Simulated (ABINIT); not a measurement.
Related calculations, starting from Al2O3 (Corundum).

The structure is trigonal, space group R-3c (No. 167). Conventional cell: a = 4.760 Å, b = 4.760 Å, c = 12.996 Å, α = 90.00°, β = 90.00°, γ = 120.00°. Al has 6 O at 1.86 to 1.97 Å nearest. Nearest to O lie 4 Al at 1.86 to 1.97 Å. Farther neighbours and most contacts between anions are not listed.

```xyz
10
Lattice="2.3802 1.3742 4.3319 -2.3802 1.3742 4.3319 0.0000 -2.7485 4.3319" Properties=species:S:1:pos:R:3 pbc="T T T"
Al    0.0000    0.0000    4.5744
Al    0.0000    0.0000    1.9234
Al    0.0000    0.0000    8.4212
Al    0.0000    0.0000   11.0722
O    -0.9223    1.3742    7.5808
O    -0.7290   -1.4858    7.5808
O     1.6513    0.1116    7.5808
O     0.9223   -1.3742    5.4148
O     0.7290    1.4858    5.4148
O    -1.6513   -0.1116    5.4148
```

Geometry: measured (diffraction), ions relaxed with ABINIT, PBE. The runs that relaxed it are not among those shown.

Gaps on the mesh. One mesh (2×2×2), Godby-Needs plasmon pole, 137 bands in every cell; hydrostatic strain per length. The ions were relaxed in each strained cell. Program: ABINIT 10.8.3.

| run | strain (%) | PBE gap (eV) | G0W0 gap (eV) |
| --- | --- | --- | --- |
| -3 % | -3 | 7.467 | 9.702 |
| -2 % | -2 | 7.058 | 9.230 |
| -1 % | -1 | 6.660 | 8.765 |
| +0 % | 0 | 6.277 | 8.314 |
| +2 % | 2 | 5.550 | 7.444 |
| +3 % | 3 | 5.206 | 7.026 |

**Question.** Fit the last column against the strain by a parabola and predict the withheld run, +1 % (strain = 1). How good is the prediction?

A parabola y = a + b x + c x² by least squares on 6 rows; the slopes between neighbouring rows, -0.4720, -0.4650, -0.4510, -0.4350 and -0.4180 eV per %, show how far the series bends.

G0W0: 8.314 −0.4461 x +0.0056 x² eV, with an r.m.s. residual of 0.001 eV. It predicts 7.873 eV; the run gave 7.874 eV, a miss of +0.001 eV, 0 % of the range of the series. The prediction is good.

At zero strain the slopes are −377 (PBE) and −446 (G0W0) meV per %. A change of 1 % in length is 3 % in volume, so the volume deformation potential of this gap is -14.87 eV in G0W0.

Limits: not at the basis limit; coarse k mesh.

Wall times in the study that this comes from, which may hold more runs than are used here (ABINIT, PBE, Al2O3, 10 atoms, cutoff 36 Ha), all on 4 MPI ranks of Arm Neoverse N1, shared host:

| run | k-mesh | bands | screening cutoff | frequencies | runs | wall time |
| --- | --- | --- | --- | --- | --- | --- |
| SCF | 6×6×6 | – | – | – | 7 | 2.1 to 2.3 min each |
| states at fixed density | 2×2×2 | 149 | – | – | 7 | 58 to 66 s each |
| screening | 2×2×2 | 137 | 4.2 Ha | plasmon pole | 1 | 54 s |
| G0W0 self-energy | 2×2×2 | 137 | 4.2 Ha | plasmon pole | 1 | 23 s |
| screening | 2×2×2 | 137 | 4.3 Ha | plasmon pole | 1 | 53 s |
| G0W0 self-energy | 2×2×2 | 137 | 4.3 Ha | plasmon pole | 1 | 23 s |
| screening | 2×2×2 | 137 | 4.1 Ha | plasmon pole | 1 | 55 s |
| G0W0 self-energy | 2×2×2 | 137 | 4.1 Ha | plasmon pole | 1 | 23 s |
| screening | 2×2×2 | 137 | 4.4 Ha | plasmon pole | 1 | 53 s |
| G0W0 self-energy | 2×2×2 | 137 | 4.4 Ha | plasmon pole | 1 | 23 s |
| screening | 2×2×2 | 137 | 4 Ha | plasmon pole | 2 | 57 s each |
| G0W0 self-energy | 2×2×2 | 137 | 4 Ha | plasmon pole | 2 | 23 s each |
| screening | 2×2×2 | 137 | 4.5 Ha | plasmon pole | 1 | 51 s |
| G0W0 self-energy | 2×2×2 | 137 | 4.5 Ha | plasmon pole | 1 | 23 s |

Each time is that of one step. Some steps read the files of earlier runs, which need not all be listed here.

[Paths, hosts, dates, memory and timing lines, banners, echoed tables and standing remarks are left out of the program output.]

[Logs are printed without paths, hosts, clocks, repeated set-up lines and the standing remarks that a program may print on its own settings, such as how far it seeks lower states.]

[Runs of the session that timed out or met a known fault of the program may be left out.]

[Hosts, paths, dates, database ids (printed as entryN), source tags and the programs' standing remarks are cut or masked in the printed files.]

[G0W0 gaps are taken among the corrected bands and points alone; a level outside them can change the order at an edge.]

[Where the unnamed code stands beside ABINIT at settings called matched, ABINIT's density can come from a denser mesh and the files from another edition; pairs whose starting gaps differed by over 0.03 eV were left out, so agreement reads better than it is.]
